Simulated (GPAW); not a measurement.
# Angle-resolved view of the (001) face of hcp Ti (6-atom slab)

How far below the vacuum do the levels of the (001) face of hcp Ti (6-atom slab) lie, and where along the normal do they sit?

Calculated with GPAW 26.7.0; DFT, PBEsol, PAW datasets of GPAW, plane waves, scalar-relativistic.

### 1. Set-up

Symmetry: P6_3/mmc, No. 194, hexagonal system. Conventional cell: a = 2.950 Å, b = 2.950 Å, c = 4.680 Å, α = 90.00°, β = 90.00°, γ = 120.00°. Nearest to Ti lie 12 Ti at 2.89 to 2.95 Å.

Structure file:

```cif
data_structure
_symmetry_space_group_name_H-M 'P6_3/mmc'
_symmetry_Int_Tables_number 194
_cell_length_a 2.9500
_cell_length_b 2.9500
_cell_length_c 4.6800
_cell_angle_alpha 90.000
_cell_angle_beta 90.000
_cell_angle_gamma 120.000
_cell_volume 35.27
loop_
_atom_site_label
_atom_site_type_symbol
_atom_site_symmetry_multiplicity
_atom_site_Wyckoff_symbol
_atom_site_fract_x
_atom_site_fract_y
_atom_site_fract_z
_atom_site_occupancy
Ti1 Ti 2 c 0.66667 0.33333 0.75000 1
```

### 2. The crystal that the slab is cut from

The crystal itself, as given and without relaxation, is the reference for what the surface changes.

Contents of run.py:

```python
import json
import numpy as np
from ase import Atoms
from ase.parallel import paropen
from gpaw import GPAW, PW, FermiDirac, Mixer, MixerDif, setup_paths

setup_paths.insert(0, '.')
atoms = Atoms(['Ti', 'Ti'],
              cell=[[2.95, 0.0, 0.0], [-1.475, 2.554775, 0.0], [0.0, 0.0, 4.68]],
              scaled_positions=[[0.666667, 0.333333, 0.75], [0.333333, 0.666667, 0.25]],
              pbc=(True, True, True))
params = dict(mode=PW(420),
              xc='PBEsol',
              kpts={'size': (12, 12, 6), 'gamma': True},
              occupations=FermiDirac(0.05),
              nbands=-4,
              maxiter=200,
              txt='gs.txt')
atoms.calc = calc = GPAW(**params)
atoms.get_potential_energy()
ef = calc.get_fermi_level()
nk, ns = len(calc.get_ibz_k_points()), calc.get_number_of_spins()
out = dict(free=atoms.get_potential_energy(force_consistent=True), ef=ef, nel=calc.get_number_of_electrons(), cell=atoms.cell[:], frac=atoms.get_scaled_positions(wrap=False),
           eig=[[calc.get_eigenvalues(k, s) for k in range(nk)] for s in range(ns)], forces=atoms.get_forces(apply_constraint=False))
with paropen('out.json', 'w') as f:
    json.dump(out, f, default=lambda a: a.tolist())
```

On the command line:

```sh
$ gpaw-setup -f PBEsol Ti > setup.log
$ OMP_NUM_THREADS=1 mpirun -n 4 gpaw python run.py > run.log
```

Then come: relaxing the atoms; layer-resolved bands, DOS and potential. Settings of the main run: cutoff 420 eV, 18×18×1 k-mesh, Fermi-Dirac occupations, smearing width 0.05 eV, gpaw pw, DOS method Gaussian, spectral half width 0.15 eV, supercell matrix ([1, 0, 0], [0, 1, 0], [0, 0, 1]), primitive lattice ([2.95, 0.0, 0.0], [-1.475, 2.554775, 0.0], [0.0, 0.0, 25.7]) Å, weights of the smooth orbitals' Fourier coefficients, renormalised.

What does the calculation give for the work function and states held at the top?

The Fermi level of the (001) face of hcp Ti (6-atom slab) lies 4.44 eV below the vacuum. 3 levels of weight over 0.3 between −3.0 and 3.0 eV at the labelled points keep to the outer layers (over 36 % in the top region, under 6 % in the middle), as surface states do (in so thin a slab a quantum-well level with a node in the middle can look the same); of these the nearest to the zero is at 0.12 eV (K), an empty state that only inverse or two-photon photoemission would see. Small or evenly spaced maxima in the DOS and spectra can be ripples of the k-mesh or the slab's few quantum-well levels.

* work function: 4.44 eV
* states held at the top: 0.12 eV at K (49 % on each face); 0.12 eV at K (49 % on each face); -1.65 eV at K (47 % on each face)

The slab's own atoms span 11.2 Å, so bulk bands appear as a few quantum-well levels, and states of the two faces can mix.

Measured cost of the runs behind these results (GPAW, PBEsol, Ti, cutoff 420 eV), all on 4 MPI ranks of AMD EPYC 9R45 (Zen 5), shared host:

| run | atoms | k-mesh | wall time |
| --- | --- | --- | --- |
| SCF | 2 | 12×12×6 | 11 s |
| relaxation | 6 | 12×12×1 | 8 min |
| SCF and bands | 6 | 18×18×1 | 2.7 min |

[Logs are printed without paths, hosts, clocks, repeated set-up lines and the standing remarks that a program may print on its own settings, such as how far it seeks lower states.]

[Hosts, paths, dates, database ids (printed as entryN), source tags and the programs' standing remarks are cut or masked in the printed files.]

[Maps of the electrostatic potential energy from the unnamed code leave out the sawtooth potential of an applied field or a dipole correction, so their vacuum need not be flat; work functions include it.]
